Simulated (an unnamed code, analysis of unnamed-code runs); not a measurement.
# Cr on the Ga site in GaP: charge-transition level against experiment

Subject: Cr on the Ga site in GaP. Wanted: its charge-transition level, in one set-up (PBE, 64-site cell, PBE lattice, 420 eV, k: the single point 1/4 1/4 1/4 then 2x2x2 shifted 0.5 0.5 0.5, symmetric start). The model is a cell of 64 host atoms with 1 Ga taken out and 1 Cr put in. The level is the Fermi energy at which two charge states have equal formation energy, after a correction for the images of the charge. Another start tests whether the structure found is the lowest.

**The experiment.** (0/-1) level above the valence-band top: 1.125 eV at 4.2 K, by two-step excitation of photoluminescence (optical) (quoted in “Electronic structure of transition-atom impurities in GaP”, 1985, V. A. Singh and Alex Zunger, quoting earlier work (1982)). (+1/0) level above the valence-band top: 0.5 eV, by quenching data and EPR; photocapacitance (quoted in “Electronic structure of transition-atom impurities in GaP”, 1985, V. A. Singh and Alex Zunger, quoting earlier work (1978)).

Method: plane-wave PAW DFT, PBE; relaxation of all atoms of a defect supercell, in the unnamed code.

This is a report of a sequence of runs, with most program output left out.

### Step 1. The starting structure

The cell holds 64 atoms: 31 Ga, 32 P and 1 Cr. Its edges and angles: a = 11.010 Å, b = 11.010 Å, c = 11.010 Å, α = 90.0°, β = 90.0°, γ = 90.0°. It derives from GaP (space group F-43m). Nearest the centre at fractional (0.500, 0.500, 0.500): Cr57 at 0.00 Å, P61 at 2.38 Å, P23 at 2.38 Å, P38 at 2.38 Å, P16 at 2.38 Å, Ga50 at 3.89 Å, Ga28 at 3.89 Å, Ga19 at 3.89 Å. The cell carries charge +1.

The host's primitive cell comes from a first run (plane-wave PAW DFT, PBE; relaxation of the host's cell and atoms): vectors of 3.893, 3.893 and 3.893 Å. That is 20.86 Å³ an atom, 3.0 % over the diffraction cell's volume. The supercell is built on it.

### Step 2. Relaxation, charge +1

Every later number rests on the structure around the defect, so the atoms are relaxed at the host's lattice first.

Input file relax0/input.yaml:

```yaml
relax:
  f_tol: 0.02
  max_steps: 80
  escape_saddle: false
crystal:
  lattice:
    - [11.01025696, 0.0, 0.0]
    - [0.0, 0.0, -11.01025696]
    - [0.0, 11.01025696, 0.0]
  atoms:
    - { symbol: Ga, position: [0.0, 0.0, 0.0] }
    - { symbol: Ga, position: [0.0, 0.25, 0.25] }
    - { symbol: Ga, position: [0.25, 0.0, 0.25] }
    - { symbol: Ga, position: [0.25, 0.25, 0.0] }
    - { symbol: P, position: [0.125, 0.125, 0.125] }
    - { symbol: P, position: [0.125, 0.375, 0.375] }
    - { symbol: P, position: [0.375, 0.125, 0.375] }
    - { symbol: P, position: [0.375, 0.375, 0.125] }
    - { symbol: Ga, position: [0.0, 0.0, 0.5] }
    - { symbol: Ga, position: [0.0, 0.25, 0.75] }
    - { symbol: Ga, position: [0.25, 0.0, 0.75] }
    - { symbol: Ga, position: [0.25, 0.25, 0.5] }
    - { symbol: P, position: [0.125, 0.125, 0.625] }
    - { symbol: P, position: [0.125, 0.375, 0.875] }
    - { symbol: P, position: [0.375, 0.125, 0.875] }
    - { symbol: P, position: [0.375, 0.375, 0.625] }
    - { symbol: Ga, position: [0.0, 0.5, 0.0] }
    - { symbol: Ga, position: [0.0, 0.75, 0.25] }
    - { symbol: Ga, position: [0.25, 0.5, 0.25] }
    - { symbol: Ga, position: [0.25, 0.75, 0.0] }
    - { symbol: P, position: [0.125, 0.625, 0.125] }
    - { symbol: P, position: [0.125, 0.875, 0.375] }
    - { symbol: P, position: [0.375, 0.625, 0.375] }
    - { symbol: P, position: [0.375, 0.875, 0.125] }
    - { symbol: Ga, position: [0.0, 0.5, 0.5] }
    - { symbol: Ga, position: [0.0, 0.75, 0.75] }
    - { symbol: Ga, position: [0.25, 0.5, 0.75] }
    - { symbol: Ga, position: [0.25, 0.75, 0.5] }
    - { symbol: P, position: [0.125, 0.625, 0.625] }
    - { symbol: P, position: [0.125, 0.875, 0.875] }
    - { symbol: P, position: [0.375, 0.625, 0.875] }
    - { symbol: P, position: [0.375, 0.875, 0.625] }
    - { symbol: Ga, position: [0.5, 0.0, 0.0] }
    - { symbol: Ga, position: [0.5, 0.25, 0.25] }
    - { symbol: Ga, position: [0.75, 0.0, 0.25] }
    - { symbol: Ga, position: [0.75, 0.25, 0.0] }
    - { symbol: P, position: [0.625, 0.125, 0.125] }
    - { symbol: P, position: [0.625, 0.375, 0.375] }
    - { symbol: P, position: [0.875, 0.125, 0.375] }
    - { symbol: P, position: [0.875, 0.375, 0.125] }
    - { symbol: Ga, position: [0.5, 0.0, 0.5] }
    - { symbol: Ga, position: [0.5, 0.25, 0.75] }
    - { symbol: Ga, position: [0.75, 0.0, 0.75] }
    - { symbol: Ga, position: [0.75, 0.25, 0.5] }
    - { symbol: P, position: [0.625, 0.125, 0.625] }
    - { symbol: P, position: [0.625, 0.375, 0.875] }
    - { symbol: P, position: [0.875, 0.125, 0.875] }
    - { symbol: P, position: [0.875, 0.375, 0.625] }
    - { symbol: Ga, position: [0.5, 0.5, 0.0] }
    - { symbol: Ga, position: [0.5, 0.75, 0.25] }
    - { symbol: Ga, position: [0.75, 0.5, 0.25] }
    - { symbol: Ga, position: [0.75, 0.75, 0.0] }
    - { symbol: P, position: [0.625, 0.625, 0.125] }
    - { symbol: P, position: [0.625, 0.875, 0.375] }
    - { symbol: P, position: [0.875, 0.625, 0.375] }
    - { symbol: P, position: [0.875, 0.875, 0.125] }
    - { symbol: Cr, position: [0.5, 0.5, 0.5], spin: 2.0 }
    - { symbol: Ga, position: [0.5, 0.75, 0.75] }
    - { symbol: Ga, position: [0.75, 0.5, 0.75] }
    - { symbol: Ga, position: [0.75, 0.75, 0.5] }
    - { symbol: P, position: [0.625, 0.625, 0.625] }
    - { symbol: P, position: [0.625, 0.875, 0.875] }
    - { symbol: P, position: [0.875, 0.625, 0.875] }
    - { symbol: P, position: [0.875, 0.875, 0.625] }
  host:
    repeats: [2, 2, 2]
    atoms:
      - { symbol: Ga, position: [0.0, 0.0, 0.0] }
      - { symbol: Ga, position: [0.0, 0.5, 0.5] }
      # ... 6 more atoms of the perfect host
total_charge: 1
basis:
  ecutwfc: 420
  xc_grid: 2
hamiltonian:
  xc: pbe
kpoints:
  mp_grid: { grid: [1, 1, 1], shift: [0.25, 0.25, 0.25] }
magnetization:
  spin_polarized: true
  initial_magnetization: 2
  spin_locking: { lock_magnetization: hard }
scf:
  occupations: { method: fermi_dirac, width: 0.01 }
  max_iter: 120
output:
  forces: true
  charged_corrections:
    epsilon: 10.62
    static_epsilon: 12.85
    defect_position: [0.5, 0.5, 0.5]
checkpoint:
  write: "../relax0.run"
  compress: false
  write_wavefunctions: true
  write_every: 100000
```

Run with:

```
> dft run input.yaml --threads 4 --pin off --max-ram 7536MiB --backend cpu --events-out ev --progress --plain --runs-dir out
```

Wall time 5.6 min (4 threads of Arm Neoverse V1, shared host); peak memory 4.8 GiB; 22 min of CPU time.

The steps of the relaxation:

```tsv
step	energy less that of the first step (eV)	largest force component (eV/Å)
1	0.0000	0.4876
2	-0.1299	0.2011
3	-0.1550	0.0333
4	-0.1558	0.0053
```

The run keeps the 6 symmetry operations that it works with, so distortions that break them were not tested.

The atoms that moved most (Å):

```tsv
atom	dx	dy	dz	length
P61	-0.074	-0.074	0.074	0.129
P23	0.039	0.039	0.020	0.058
P16	0.039	-0.020	-0.039	0.058
P38	-0.020	0.039	-0.039	0.058
Cr57	-0.031	-0.031	0.031	0.054
Ga28	-0.003	0.029	-0.009	0.031
Ga50	0.029	-0.003	-0.009	0.031
Ga51	0.009	-0.003	-0.029	0.031
```

Neighbours of Cr57 at the end:

```tsv
atom	distance (Å)
P61	2.309
P38	2.310
P23	2.310
P16	2.310
Ga19	3.851
Ga34	3.851
Ga12	3.851
Ga42	3.902
Ga28	3.902
Ga51	3.902
Ga27	3.902
Ga50	3.902
Ga44	3.902
Ga59	3.925
Ga58	3.925
Ga60	3.925
```

This step gave:

* free energy: -144866.1094 eV
* total moment: 2 μB
* integral of the absolute spin density: 2.984 μB
* spin contamination: 0.1740

The other runs of this kind differ in structure, charge or spin alone:

```tsv
run	outcome	energy less the first (eV)	moment (μB)	time
relaxation, charge +1	converged	0.0000	2.00	5.6 min
relaxation, charge 0	converged	7.0817	3.00	4.4 min
```

The relaxation ends 2.4 meV an atom lower, with a largest force component of 0.0053 eV/Å.

### Step 3. Relaxation, charge −1

Input file relax2/input.yaml:

```yaml
relax:
  f_tol: 0.02
  max_steps: 80
  escape_saddle: false
crystal:
  lattice:
    - [11.01025696, 0.0, 0.0]
    - [0.0, 0.0, -11.01025696]
    - [0.0, 11.01025696, 0.0]
  atoms:
    - { symbol: Ga, position: [0.0, 0.0, 0.0] }
    - { symbol: Ga, position: [0.0, 0.25, 0.25] }
[... 9 atom lines left out ...]
    - { symbol: Ga, position: [0.25, 0.25, 0.5] }
[... 3 atom lines left out ...]
    - { symbol: P, position: [0.375, 0.375, 0.625] }
[... 2 atom lines left out ...]
    - { symbol: Ga, position: [0.25, 0.5, 0.25] }
[... 3 atom lines left out ...]
    - { symbol: P, position: [0.375, 0.625, 0.375] }
[... 4 atom lines left out ...]
    - { symbol: Ga, position: [0.25, 0.75, 0.5] }
[... 5 atom lines left out ...]
    - { symbol: Ga, position: [0.5, 0.25, 0.25] }
[... 3 atom lines left out ...]
    - { symbol: P, position: [0.625, 0.375, 0.375] }
[... 11 atom lines left out ...]
    - { symbol: Ga, position: [0.5, 0.75, 0.25] }
[... 6 atom lines left out ...]
    - { symbol: Cr, position: [0.5, 0.5, 0.5], spin: 4.0 }
    - { symbol: Ga, position: [0.5, 0.75, 0.75] }
[... 1 atom line left out ...]
    - { symbol: Ga, position: [0.75, 0.75, 0.5] }
    - { symbol: P, position: [0.625, 0.625, 0.625] }
[... 2 atom lines left out ...]
    - { symbol: P, position: [0.875, 0.875, 0.625] }
  host:
    repeats: [2, 2, 2]
    atoms:
      - { symbol: Ga, position: [0.0, 0.0, 0.0] }
      - { symbol: Ga, position: [0.0, 0.5, 0.5] }
      # ... 6 more atoms of the perfect host
total_charge: -1
basis:
  ecutwfc: 420
  xc_grid: 2
hamiltonian:
  xc: pbe
kpoints:
  mp_grid: { grid: [1, 1, 1], shift: [0.25, 0.25, 0.25] }
magnetization:
  spin_polarized: true
  initial_magnetization: 4
  spin_locking: { lock_magnetization: hard }
scf:
  occupations: { method: fermi_dirac, width: 0.01 }
  max_iter: 120
output:
  forces: true
  charged_corrections:
    epsilon: 10.62
    static_epsilon: 12.85
    defect_position: [0.5, 0.5, 0.5]
checkpoint:
  write: "../relax2.run"
  compress: false
  write_wavefunctions: true
  write_every: 100000
```

Wall time 4.5 min (4 threads); peak memory 4.8 GiB.

The steps of the relaxation:

```tsv
step	energy less that of the first step (eV)	largest force component (eV/Å)
1	0.0000	0.2708
2	-0.0504	0.0561
3	-0.0526	0.0059
```

The run keeps the 6 symmetry operations that it works with, so distortions that break them were not tested.

The atoms that moved most (Å):

```tsv
atom	dx	dy	dz	length
Ga60	-0.008	0.028	0.008	0.030
Ga59	-0.008	-0.008	-0.028	0.030
Ga58	0.028	-0.008	0.008	0.030
P38	-0.025	0.007	-0.007	0.027
P16	0.007	-0.025	-0.007	0.027
P23	0.007	0.007	0.025	0.027
Ga50	-0.018	0.014	0.013	0.026
Ga51	-0.013	0.014	0.018	0.026
```

Neighbours of Cr57 at the end:

```tsv
atom	distance (Å)
P23	2.365
P38	2.365
P16	2.365
P61	2.372
Ga27	3.874
Ga51	3.874
Ga50	3.874
Ga28	3.874
Ga42	3.874
Ga44	3.874
Ga59	3.874
Ga60	3.874
Ga58	3.874
Ga19	3.892
Ga34	3.892
Ga12	3.892
```

This step gave:

```yaml
free_energy: -144851.4330 eV
smearing_term_ts: 0.01386 eV
total_moment: 4 μB
integral_of_the_absolute_spin_density: 4.360 μB
spin_contamination: 0.1291
```

The relaxation ends 0.8 meV an atom lower, with a largest force component of 0.0059 eV/Å.

### Step 4. Single point, charge +1

The relaxed structure is kept, and the final numbers are taken at the final level and k-points.

This step: plane-wave PAW DFT, PBE; single point of a defect supercell.

Input file point0/input.yaml:

```yaml
crystal:
  lattice:
    - [11.01025696, 0.0, 0.0]
    - [0.0, 0.0, -11.01025696]
    - [0.0, 11.01025696, 0.0]
  atoms:
    - { symbol: Ga, position: [0.000165233, 0.000165233, 0.000165233] }
    - { symbol: Ga, position: [0.000506903, 0.250068601, 0.250068601] }
[... 9 atom lines left out ...]
    - { symbol: Ga, position: [0.249872371, 0.249872371, 0.499038408] }
[... 3 atom lines left out ...]
    - { symbol: P, position: [0.378506604, 0.378506604, 0.623142017] }
[... 2 atom lines left out ...]
    - { symbol: Ga, position: [0.249872371, 0.499038408, 0.249872371] }
[... 3 atom lines left out ...]
    - { symbol: P, position: [0.378506604, 0.623142017, 0.378506604] }
[... 4 atom lines left out ...]
    - { symbol: Ga, position: [0.249725037, 0.750841657, 0.502663211] }
[... 5 atom lines left out ...]
    - { symbol: Ga, position: [0.499038408, 0.249872371, 0.249872371] }
[... 3 atom lines left out ...]
    - { symbol: P, position: [0.623142017, 0.378506604, 0.378506604] }
[... 18 atom lines left out ...]
    - { symbol: Cr, position: [0.497163858, 0.497163858, 0.497163858], spin: 2.0 }
    - { symbol: Ga, position: [0.498487546, 0.749227289, 0.749227289] }
    - { symbol: Ga, position: [0.749227289, 0.498487546, 0.749227289] }
    - { symbol: Ga, position: [0.749227289, 0.749227289, 0.498487546] }
    - { symbol: P, position: [0.618258844, 0.618258844, 0.618258844] }
[... 2 atom lines left out ...]
    - { symbol: P, position: [0.873769907, 0.873769907, 0.624964546] }
  host:
    repeats: [2, 2, 2]
    atoms:
      - { symbol: Ga, position: [0.0, 0.0, 0.0] }
      - { symbol: Ga, position: [0.0, 0.5, 0.5] }
      # ... 6 more atoms of the perfect host
total_charge: 1
basis:
  ecutwfc: 420
  xc_grid: 2
hamiltonian:
  xc: pbe
kpoints:
  mp_grid: { grid: [2, 2, 2], shift: [0.5, 0.5, 0.5] }
magnetization:
  spin_polarized: true
  initial_magnetization: 2
  spin_locking: { lock_magnetization: hard }
scf:
  occupations: { method: fermi_dirac, width: 0.01 }
  max_iter: 120
output:
  forces: true
  charged_corrections:
    epsilon: 10.62
    static_epsilon: 12.85
    defect_position: [0.5, 0.5, 0.5]
  eigenvalues: true
checkpoint:
  read: "../relax0.run"
  write: "../point0.run"
  compress: false
  write_wavefunctions: true
  write_every: 100000
```

Run time: 2.9 min. Hardware: 4 threads; peak memory 4.9 GiB.

This step gave:

```yaml
free_energy: -144866.0935 eV
total_moment: 2 μB
integral_of_the_absolute_spin_density: 2.900 μB
spin_contamination: 0.1694
```

The other runs of this kind differ in structure, charge or spin alone:

```tsv
run	outcome	energy less the first (eV)	moment (μB)	time
single point, charge +1	converged	0.0000	2.00	2.9 min
single point, charge 0	converged	7.1461	3.00	3.2 min
```

### Step 5. Single point, charge −1

This step: plane-wave PAW DFT, PBE; single point of a defect supercell.

Input file point2/input.yaml:

```yaml
crystal:
  lattice:
    - [11.01025696, 0.0, 0.0]
    - [0.0, 0.0, -11.01025696]
    - [0.0, 11.01025696, 0.0]
  atoms:
    - { symbol: Ga, position: [4.7077e-05, 4.7077e-05, 4.7077e-05] }
    - { symbol: Ga, position: [0.000388348, 0.250469079, 0.250469079] }
[... 13 atom lines left out ...]
    - { symbol: P, position: [0.375602115, 0.375602115, 0.622707072] }
[... 6 atom lines left out ...]
    - { symbol: P, position: [0.375602115, 0.622707072, 0.375602115] }
[... 3 atom lines left out ...]
    - { symbol: Ga, position: [0.251281224, 0.498382495, 0.748808447] }
    - { symbol: Ga, position: [0.251281224, 0.748808447, 0.498382495] }
[... 9 atom lines left out ...]
    - { symbol: P, position: [0.622707072, 0.375602115, 0.375602115] }
[... 3 atom lines left out ...]
    - { symbol: Ga, position: [0.498382495, 0.251281224, 0.748808447] }
[... 1 atom line left out ...]
    - { symbol: Ga, position: [0.748808447, 0.251281224, 0.498382495] }
[... 5 atom lines left out ...]
    - { symbol: Ga, position: [0.498382495, 0.748808447, 0.251281224] }
    - { symbol: Ga, position: [0.748808447, 0.498382495, 0.251281224] }
[... 5 atom lines left out ...]
    - { symbol: Cr, position: [0.500500976, 0.500500976, 0.500500976], spin: 4.0 }
[... 1 atom line left out ...]
    - { symbol: Ga, position: [0.749305146, 0.502516424, 0.749305146] }
[... 1 atom line left out ...]
    - { symbol: P, position: [0.624907143, 0.624907143, 0.624907143] }
[... 2 atom lines left out ...]
    - { symbol: P, position: [0.875343997, 0.875343997, 0.624964078] }
  host:
    repeats: [2, 2, 2]
    atoms:
      - { symbol: Ga, position: [0.0, 0.0, 0.0] }
      - { symbol: Ga, position: [0.0, 0.5, 0.5] }
      # ... 6 more atoms of the perfect host
total_charge: -1
basis:
  ecutwfc: 420
  xc_grid: 2
hamiltonian:
  xc: pbe
kpoints:
  mp_grid: { grid: [2, 2, 2], shift: [0.5, 0.5, 0.5] }
magnetization:
  spin_polarized: true
  initial_magnetization: 4
  spin_locking: { lock_magnetization: hard }
scf:
  occupations: { method: fermi_dirac, width: 0.01 }
  max_iter: 120
output:
  forces: true
  charged_corrections:
    epsilon: 10.62
    static_epsilon: 12.85
    defect_position: [0.5, 0.5, 0.5]
  eigenvalues: true
checkpoint:
  read: "../relax2.run"
  write: "../point2.run"
  compress: false
  write_wavefunctions: true
  write_every: 100000
```

The job ended after 3 min (4 threads; peak memory 4.9 GiB; 12 min of CPU time).

Numbers from this step:

```yaml
free_energy: -144851.4302 eV
smearing_term_ts: 0.007721 eV
total_moment: 4 μB
integral_of_the_absolute_spin_density: 4.378 μB
spin_contamination: 0.1320
```

### Step 6. Charge-transition levels

A charged cell feels its images and has its own zero of potential; this step corrects both and places the level between the host's band edges.

This step: place-levels on PBE runs: charge-transition levels with image-charge correction and potential alignment at the atomic sites.

Input file levels.yaml:

```yaml
host:
  run: host.point.run
  levels_from: { run: edges.run }
states: [point0.run, point1.run, point2.run]
geometry_from:
  point0.run: relax0.run
  point1.run: relax1.run
  point2.run: relax2.run
  host.point.run: host.relax.run
```

Run with:

```
> dft place-levels levels.yaml -- --threads 4 --pin off --max-ram 7536MiB
```

Elapsed: 0.28 s, on 4 threads.

This step gave:

| Item | Value |
| --- | --- |
| gap | 1.582 eV |

### Step 7. What came out

```json
{
 "static dielectric constant used": "12.8",
 "band gap of the host": "1.58 eV",
 "(plus 1/0) level above the valence-band top": "0.32 eV",
 "(0/-1) level above the valence-band top": "0.92 eV",
 "time of the whole chain": "26 min on 4 threads"
}
```

**Reading.** (0/-1) level above the valence-band top: computed 0.92 eV, measured 1.125 eV; 0.20 eV below the measurement. (+1/0) level above the valence-band top: computed 0.32 eV, measured 0.5 eV; 0.18 eV below the measurement. The level is counted in a gap of 1.58 eV, and the correction is screened by a dielectric constant of 12.8 from a linear-response run on the host (PBE). Levels hang on the band edges, which semilocal functionals place too close together. The total moment is locked at the high-spin value, which doesn't force the spin onto the d shell; spin-orbit coupling, which lowers the gap of these hosts' heavier members, is left out. Limits: the total moment of each charge state is locked at an assumed value.

[Logs are printed without paths, hosts, clocks, repeated set-up lines and the standing remarks that a program may print on its own settings, such as how far it seeks lower states.]

[Hosts, paths, dates, database ids (printed as entryN), source tags and the programs' standing remarks are cut or masked in the printed files.]

[For some hosts the program warned that the k-mesh of the response run may be too coarse for force constants and the static dielectric constant; such warnings are not shown here.]
